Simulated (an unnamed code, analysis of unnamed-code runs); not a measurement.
# The vacancy V_H in MgH2 (P4_2/mnm) at charge +1

One charge state (+1) of a vacancy in MgH2 (P4_2/mnm), run in a cell of 72 host atoms with 1 H taken out.

Method: plane-wave PAW DFT, r2SCAN; relaxation and single points of a defect supercell at fixed charge in a uniform background, in the unnamed code.

### Step 1. The starting structure

The cell holds 71 atoms: 24 Mg and 47 H. Its edges and angles: a = 8.970 Å, b = 8.970 Å, c = 8.990 Å, α = 90.0°, β = 90.0°, γ = 90.0°. It derives from MgH2 (space group P4_2/mnm). Nearest the centre at fractional (0.402, 0.598, 0.500): Mg25 at 1.93 Å, Mg67 at 1.94 Å, Mg61 at 1.94 Å, H47 at 2.48 Å, H34 at 2.74 Å, H32 at 2.74 Å, H27 at 2.74 Å, H28 at 2.74 Å. The cell carries charge +1.

As a file:

```xyz
71
Lattice="8.9700 0.0000 0.0000 0.0000 8.9700 0.0000 0.0000 0.0000 8.9896" Properties=species:S:1:pos:R:3 pbc="T T T"
Mg    2.2425    2.2425    1.4983
Mg    0.0000    0.0000    0.0000
H     3.1188    3.1188    0.0000
H     3.6087    0.8763    1.4983
H     1.3662    1.3662    0.0000
H     0.8763    3.6087    1.4983
Mg    2.2425    2.2425    4.4948
Mg    0.0000    0.0000    2.9965
H     3.1188    3.1188    2.9965
H     3.6087    0.8763    4.4948
H     1.3662    1.3662    2.9965
H     0.8763    3.6087    4.4948
Mg    2.2425    2.2425    7.4914
Mg    0.0000    0.0000    5.9931
H     3.1188    3.1188    5.9931
H     3.6087    0.8763    7.4914
H     1.3662    1.3662    5.9931
H     0.8763    3.6087    7.4914
Mg    2.2425    6.7275    1.4983
Mg    0.0000    4.4850    0.0000
H     3.1188    7.6038    0.0000
H     3.6087    5.3613    1.4983
H     1.3662    5.8512    0.0000
H     0.8763    8.0937    1.4983
Mg    2.2425    6.7275    4.4948
Mg    0.0000    4.4850    2.9965
H     3.1188    7.6038    2.9965
H     1.3662    5.8512    2.9965
H     0.8763    8.0937    4.4948
Mg    2.2425    6.7275    7.4914
Mg    0.0000    4.4850    5.9931
H     3.1188    7.6038    5.9931
H     3.6087    5.3613    7.4914
H     1.3662    5.8512    5.9931
H     0.8763    8.0937    7.4914
Mg    6.7275    2.2425    1.4983
Mg    4.4850    0.0000    0.0000
H     7.6038    3.1188    0.0000
H     8.0937    0.8763    1.4983
H     5.8512    1.3662    0.0000
H     5.3613    3.6087    1.4983
Mg    6.7275    2.2425    4.4948
Mg    4.4850    0.0000    2.9965
H     7.6038    3.1188    2.9965
H     8.0937    0.8763    4.4948
H     5.8512    1.3662    2.9965
H     5.3613    3.6087    4.4948
Mg    6.7275    2.2425    7.4914
Mg    4.4850    0.0000    5.9931
H     7.6038    3.1188    5.9931
H     8.0937    0.8763    7.4914
H     5.8512    1.3662    5.9931
H     5.3613    3.6087    7.4914
Mg    6.7275    6.7275    1.4983
Mg    4.4850    4.4850    0.0000
H     7.6038    7.6038    0.0000
H     8.0937    5.3613    1.4983
H     5.8512    5.8512    0.0000
H     5.3613    8.0937    1.4983
Mg    6.7275    6.7275    4.4948
Mg    4.4850    4.4850    2.9965
H     7.6038    7.6038    2.9965
H     8.0937    5.3613    4.4948
H     5.8512    5.8512    2.9965
H     5.3613    8.0937    4.4948
Mg    6.7275    6.7275    7.4914
Mg    4.4850    4.4850    5.9931
H     7.6038    7.6038    5.9931
H     8.0937    5.3613    7.4914
H     5.8512    5.8512    5.9931
H     5.3613    8.0937    7.4914
```

Screening for the image-charge correction: ε∞ = (4.16, 4.16, 4.21), ε0 = (11.89, 11.89, 8.50), from a response run on this crystal (DFPT, PBEsol) at that run's own cell.

The cell's shortest repeat is 9.0 Å.

### Step 2. Geometry, r2SCAN

Random displacements of about 0.05 Å break the site symmetry at the start, so that the relaxation can reach a distorted minimum if there is one. Forces are taken at the zone centre alone. The cell holds 1 electron fewer than the neutral one, with a uniform background that keeps it neutral on the whole.

qp1.relax_smeared/input.yaml

```yaml
crystal:
  lattice:
    - [4.48500494, 0.0, 0.0]
    - [0.0, 4.48500494, 0.0]
    - [0.0, 0.0, 2.99654123]
  atoms:
    - { symbol: Mg, position: [0.5, 0.5, 0.5] }
    - { symbol: Mg, position: [0.0, 0.0, 0.0] }
    - { symbol: H, position: [0.69539218, 0.69539218, 0.0] }
    - { symbol: H, position: [0.80460782, 0.19539218, 0.5] }
    - { symbol: H, position: [0.30460782, 0.30460782, 0.0] }
    - { symbol: H, position: [0.19539218, 0.80460782, 0.5] }
  supercell: [2, 2, 3]
  defects: [{ vacancy: 27 }]
total_charge: 1
basis:
  ecutwfc: 500
  xc_grid: 2
hamiltonian:
  xc: r2scan
kpoints:
  mp_grid: { grid: [1, 1, 1] }
scf:
  occupations: { method: fermi_dirac, width: 0.01 }
  max_iter: 80
output:
  forces: true
  charged_corrections: { epsilon: [4.16, 4.16, 4.21], static_epsilon: [11.89, 11.89, 8.5] }
relax:
  f_tol: 0.01
  max_steps: 80
  random_displacement: { amplitude: 0.05, seed: 7 }
checkpoint:
  write: "../qp1.relax_smeared.run"
  compress: false
  write_wavefunctions: true
  write_every: 100000
```

On the command line:

```
$ dft run input.yaml --threads 4 --pin off --max-ram 7536MiB --backend cpu --events-out ev --progress --plain --runs-dir out
```

Numbers of over 12 decimals in the logs are rounded to 6 here.

The program printed:

```text
[... repeated set-up lines and file paths are left out, and long positions are rounded to six places ...]
Engine: dft, aarch64-unknown-linux-gnu
Pseudopotentials: kind: paw
Pseudopotential: Mg, paw, valence charge 10, recommended cutoff 500 eV (meta_gga), Mg.paw
Pseudopotential: H, paw, valence charge 1, recommended cutoff 500 eV (meta_gga), H.paw
Functional definition: r2SCAN
  parameter k0 = 0.174
  parameter k1 = 0.065
  parameter a1 = 4.9479
  exchange = r2scan_x(k0 = k0, k1 = k1, a1 = a1)
  correlation = r2scan_c
Crystal: 71 atoms, lattice volume = 723.315 Å³
Basis set: ecut = 500 eV, 18333 PW (Γ), exchange–correlation on 144×144×144 points (8 copies of the dense FFT grid, shifted against one another)
Bands: 214, of which v1, the nominal top of the filled ones, is band 143 counted from 1 (142 counted from 0)
Symmetry: 1 space group operations
k-points: 1
Non-local potential: Mg, projectors of the file, l = 0: 3, l = 1: 2, l = 2: 1
Non-local potential: H, projectors of the file, l = 0: 2, l = 1: 1
PAW form: soft (Blöchl's): semilocal exchange-correlation on the pseudo side does not see the compensation charge
PAW frozen core: Mg, regenerated for the run's functional (the file was generated under x = pbe(κ = 0.804, μ = 0.219515), c = pbe(β = 0.066725))
PAW one-centre angular grid: Mg, 302 points (default); XC on 224 Gauss nodes
PAW one-centre angular grid: H, 302 points (default); XC on 160 Gauss nodes
Initial density: superposition of atomic densities (neutral atoms scaled as one to the charged cell's electrons: chi_scale 0, normalization atom), corrected by the library's trained network
Initial wavefunctions: pseudopotential atomic-orbital guess
Functional: x = r2scan, c = r2scan; τ floored in thin density (d = 2e-4 eV/Å³)
SCF iter   1: F=—  HF=-47003.190873 eV  |F-HF|=—  |Δ(HF+E_count)|=         —  Δρ=1.45e-2  dr2=1.33e0  dr2_τ=1.04e-1  ethr=1.77e-3  ⟨swp⟩=6.0  Hψ=872  notcnv=0  defer=18
preconditioner: auto → Resta (q_TF=auto, 2.337 Å⁻¹)  ε∞=2.6  [insulator: Δε(μ)=3.028 eV  Ē_g=10.683 eV  σ=0.010 eV  W_gap=1.00  n_scr=170 (ndim 8)  ℏωp=13.4 eV  f_vac=0.000  D(μ)=0.00/eV (n_scr^D=0)  ε∞_Penn≈2.6]
SCF iter   2: F=—  HF=-47003.163029 eV  |F-HF|=—  |Δ(HF+E_count)|=   2.78e-2  Δρ=6.57e-3  dr2=3.33e-1  dr2_τ=4.26e-3  ethr=4.65e-4  ⟨swp⟩=3.0  Hψ=394  notcnv=0  defer=67
SCF iter   3: F=—  HF=-47003.153653 eV  |F-HF|=—  |Δ(HF+E_count)|=   9.38e-3  Δρ=1.27e-3  dr2=1.81e-2  dr2_τ=2.45e-4  ethr=1.16e-4  ⟨swp⟩=5.0  Hψ=277  notcnv=0  defer=67
SCF iter   4: F=—  HF=-47003.164292 eV  |F-HF|=—  |Δ(HF+E_count)|=   1.06e-2  Δρ=3.31e-4  dr2=1.39e-3  dr2_τ=1.38e-5  ethr=6.32e-6  ⟨swp⟩=4.0  Hψ=375  notcnv=0  defer=67
SCF iter   5: F=—  HF=-47003.165644 eV  |F-HF|=—  |Δ(HF+E_count)|=   1.35e-3  Δρ=5.30e-5  dr2=2.17e-5  dr2_τ=6.13e-7  ethr=4.86e-7  ⟨swp⟩=3.0  Hψ=272  notcnv=0  defer=67
SCF iter   6: F=-47003.165673 eV  HF=-47003.165672 eV  |F-HF|=8.73e-7  |Δ(HF+E_count)|=   2.89e-5  Δρ=1.21e-5  dr2=1.46e-6  dr2_τ=1.22e-8  ethr=8.74e-10  ⟨swp⟩=4.0  Hψ=623  notcnv=0
SCF 1 converged in 6 iterations: F = -47003.165673 eV  dr2 = 1.46e-6
  greatest PAW one-centre occupation: 1.000 electrons in one spin orbital (limit 2), on the Mg atom at site 12 (counted from 0), in its partial waves of l = 0
relax step   1: F+E_penalty+E_count = -47003.16567333 eV  Δ(F+E_penalty+E_count) = +0.000e0 eV  max|allowed force component| = 1.665e0 eV/Å  Δτ_max = 0.0000 Å  (6 SCF iters, dr2 threshold 2.50e-6 eV, accepted)
[... the SCF cycles and remarks between the steps are left out from here to the last step ...]
relax step   2: F+E_penalty+E_count = -47004.27822657 eV  Δ(F+E_penalty+E_count) = -1.113e0 eV  max|allowed force component| = 3.014e-1 eV/Å  Δτ_max = 0.1927 Å  (6 SCF iters, dr2 threshold 1.00e-4 eV, accepted)
relax step   3: F+E_penalty+E_count = -47004.54265913 eV  Δ(F+E_penalty+E_count) = -2.644e-1 eV  max|allowed force component| = 7.116e-2 eV/Å  Δτ_max = 0.1650 Å  (6 SCF iters, dr2 threshold 5.68e-6 eV, accepted)
relax step   4: F+E_penalty+E_count = -47004.55234613 eV  Δ(F+E_penalty+E_count) = -9.687e-3 eV  max|allowed force component| = 6.560e-3 eV/Å  Δτ_max = 0.0326 Å  (6 SCF iters, dr2 threshold 3.16e-7 eV, accepted)
iter 1 solved again at ethr=6.88e-12 eV; its pass at ethr=3.10e-3 eV (dr2=1.97e-8 eV) is discarded
SCF iter   1: F=—  HF=-47004.552346 eV  |F-HF|=—  |Δ(HF+E_count)|=         —  Δρ=1.53e-6  dr2=1.96e-8  dr2_τ=3.56e-10  ethr=6.88e-12  ⟨swp⟩=1.0  Hψ=598  notcnv=0  defer=66
SCF iter   2: F=-47004.552346 eV  HF=-47004.552346 eV  |F-HF|=4.48e-9  |Δ(HF+E_count)|=   5.73e-9  Δρ=9.09e-7  dr2=7.17e-9  dr2_τ=9.84e-11  ethr=6.87e-12  ⟨swp⟩=2.0  Hψ=361  notcnv=0
SCF 5 converged in 2 iterations: F = -47004.552346 eV  dr2 = 7.17e-9
relax step   5: F+E_penalty+E_count = -47004.55234613 eV  Δ(F+E_penalty+E_count) = -2.256e-9 eV  max|allowed force component| = 6.552e-3 eV/Å  Δτ_max = 0.0000 Å  (2 SCF iters, accepted)
NSCF: frozen V_eff on 1 k-points
the band table was solved once a step of the walk had ended and its energy, with any forces and stress, was formed, with the checks that follow a solve (1007 applications of the Hamiltonian). They found nothing against the state; [...]
iter 1 solved again at ethr=2.50e-12 eV; its pass at ethr=3.10e-3 eV (dr2=7.14e-9 eV) is discarded
SCF iter   1: F=—  HF=-47004.552346 eV  |F-HF|=—  |Δ(HF+E_count)|=         —  Δρ=9.07e-7  dr2=7.13e-9  dr2_τ=9.85e-11  ethr=2.50e-12  ⟨swp⟩=1.0  Hψ=598  notcnv=0
SCF iter   2: F=-47004.552346 eV  HF=-47004.552346 eV  |F-HF|=2.10e-9  |Δ(HF+E_count)|=   3.14e-9  Δρ=5.66e-7  dr2=2.81e-9  dr2_τ=3.75e-11  ethr=2.49e-12  ⟨swp⟩=2.0  Hψ=361  notcnv=0
SCF 6 converged in 2 iterations: F = -47004.552346 eV  dr2 = 2.81e-9
NSCF: frozen V_eff on 1 k-points
the band table was solved once a step of the walk had ended and its energy, with any forces and stress, was formed, with the checks that follow a solve (708 applications of the Hamiltonian). They found nothing against the state; [...]
SCF converged after 2 iterations
Free energy (F): -47004.552346 eV
Harris-Foulkes:  -47004.552346 eV  (|F-HF|=2.10e-9)
Internal energy: -47004.552346 eV  (E = F + TS)
E sigma→0 (E₀):  -47004.552346 eV
Fermi energy:    3.474332 eV
--- Per-component energies (eV) ---
  E_band       = -9352.141883
  E_kinetic    = 2482.633548
  E_local      = -41436.863767  (includes V_loc(G=0)·N_el)
  E_nonlocal   = 2359.766647
  E_hartree    = 14889.734005
  E_xc         = -1091.900637
  E_vxc        = -1550.955988  (∫ρ·V_xc dr)
  E_paw        = -7134.218922  (= ΣΔE_a)
  E_vpaw       = -1070.657139  (= ΣTr[D̂ρ^β])
  E_aug_tail   = -0.022240  (compensation charges beyond the density's cutoff)
  E_vtau       = 84.489099  (kinetic-family band-sum trace: ∫τ·v_τ [+ j·A + Jᵃ·Aᵃ] dr)
  E_ewald      = -17073.051986
  E_core_change = -0.628996  (= ΣΔE_core)
  E_smearing   = -0.000000  (= −TS)
  E_closure    = -0.000000  (closes the sum)
  E_deformation_potential = 10.100564  (in the stress; not in F)
  Σ components = -47004.552346   (vs F -47004.552346, Δ=0.00e0)
--- Forces (eV/Å), atoms counted from 1 ---
  atom   1  Mg     0.00033807    -0.00164819    -0.00092104
  atom   2  Mg     0.00273269    -0.00267198     0.00020406
  [... 12 atoms left out ...]
  atom  15  H      0.00135896    -0.00072217     0.00211005
  [... 9 atoms left out ...]
  atom  25  Mg     0.00374653    -0.00554572     0.00055827
  [... 1 atom left out ...]
  atom  27  H     -0.00044995    -0.00077431     0.00083364
  atom  28  H      0.00126186     0.00020182     0.00151053
  [... 3 atoms left out ...]
  atom  32  H     -0.00034095    -0.00236615    -0.00192545
  [... 1 atom left out ...]
  atom  34  H      0.00043529     0.00109685    -0.00055231
  [... 12 atoms left out ...]
  atom  47  H     -0.00175029     0.00271417     0.00114218
  [... 13 atoms left out ...]
  atom  61  Mg    -0.00073092     0.00113450    -0.00108271
  [... 2 atoms left out ...]
  atom  64  H      0.00222028    -0.00094210    -0.00179885
  [... 2 atoms left out ...]
  atom  67  Mg     0.00077409    -0.00104476     0.00135709
  [... 4 atoms left out ...]
  max |Σ_I F_I| component: 2.96e-3 eV/Å
--- Charged-cell corrections in eV (Makov–Payne, q = +1.000 e, ε = [11.890, 11.890, 8.500]) ---
  F (periodic)     = -47004.552346  (uncorrected; the corrections below are reported, never added to it)
  E_corr1          = +0.211915  (monopole, q²α_M/2ε̄L, of the cell on which ε is isotropic)
  F Makov-Payne    = -47004.340431  (F + E_corr1; no measured alignment; for a localised charge, not one spread in a band: unchecked)
  no potential alignment in this run, which stands beside a crystal: run the host's input off dft write-host-input, and read the two finished runs by dft place-levels (neither reads a slab, a wire or a sheet, whose cell leaves a vacuum)
--- Band table (eV) ---
  k-point 0: bands = ["-74.9356", "-74.9350", "-74.8683", "-74.6755", [... 206 left out ...] "14.4993", "14.5258", "14.5382", "14.5697"]
--- Relaxed structure (5 steps of the walk, 5 accepted, 0 SCFs on fresh bases) ---
  F+E_penalty+E_count = -47004.55234613 eV   max|allowed force component| = 6.552e-3 eV/Å
  atoms:
    - { symbol: Mg, position: [0.248960, 0.249703, 0.166131] }
    - { symbol: Mg, position: [0.005410, -0.005563, -4.741188897582311e-5] }
    [... 12 atoms left out ...]
    - { symbol: H, position: [0.348263, 0.354582, 0.663865] }
    [... 9 atoms left out ...]
    - { symbol: Mg, position: [0.227012, 0.772908, 0.499942] }
    [... 1 atom left out ...]
    - { symbol: H, position: [0.351644, 0.840759, 0.340874] }
    - { symbol: H, position: [0.159079, 0.648236, 0.340848] }
    [... 3 atoms left out ...]
    - { symbol: H, position: [0.351570, 0.840913, 0.659074] }
    [... 1 atom left out ...]
    - { symbol: H, position: [0.159238, 0.648107, 0.658972] }
    [... 12 atoms left out ...]
    - { symbol: H, position: [0.589566, 0.410135, 0.499956] }
    [... 13 atoms left out ...]
    - { symbol: Mg, position: [0.517938, 0.481858, 0.316822] }
    [... 2 atoms left out ...]
    - { symbol: H, position: [0.645230, 0.651511, 0.336044] }
    [... 2 atoms left out ...]
    - { symbol: Mg, position: [0.517838, 0.481989, 0.683040] }
    [... 4 atoms left out ...]
```

The job ended after 33 s (4 threads of Arm Neoverse V2, shared host; peak memory 1.1 GiB; 2.1 min of CPU time).

The steps of the relaxation:

```csv
step,energy less that of the first step (eV),largest force component (eV/Å)
1,0.0000,1.6652
2,-1.1126,0.3014
3,-1.3770,0.0712
4,-1.3867,0.0066
5,-1.3867,0.0066
```

The atoms that moved most (Å, from the sites as typed, ahead of the random displacement, the mean shift of all atoms taken out):

```csv
atom,dx,dy,dz,length
Mg25,-0.209,0.209,0.000,0.295
Mg61,0.159,-0.159,-0.148,0.269
Mg67,0.158,-0.158,0.148,0.267
H29,-0.111,0.108,0.000,0.155
H41,0.051,-0.052,-0.110,0.132
H53,0.051,-0.051,0.109,0.131
H47,-0.075,0.074,0.000,0.106
H34,0.060,-0.034,-0.069,0.097
```

The largest force component ends at 0.0066 eV/Å, within the tolerance of 0.01 eV/Å. The energy fell by 1.39 eV, counted from the randomly displaced start.

The atoms nearest to the centre after the run:

```csv
atom,distance (Å)
Mg67,2.204
Mg61,2.206
Mg25,2.223
H47,2.377
H34,2.646
H27,2.647
H32,2.648
H28,2.648
H70,2.675
H64,2.675
H15,2.676
H9,2.676
```

(Part 1 of 2 ends here.)

[Logs are printed without paths, hosts, clocks, repeated set-up lines and the standing remarks that a program may print on its own settings, such as how far it seeks lower states.]

[Hosts, paths, dates, database ids (printed as entryN), source tags and the programs' standing remarks are cut or masked in the printed files.]

[A defect's name tells the site on which it was built; relaxed atoms can leave that site.]

[For some hosts the program warned that the k-mesh of the response run may be too coarse for force constants and the static dielectric constant; such warnings are not shown here.]
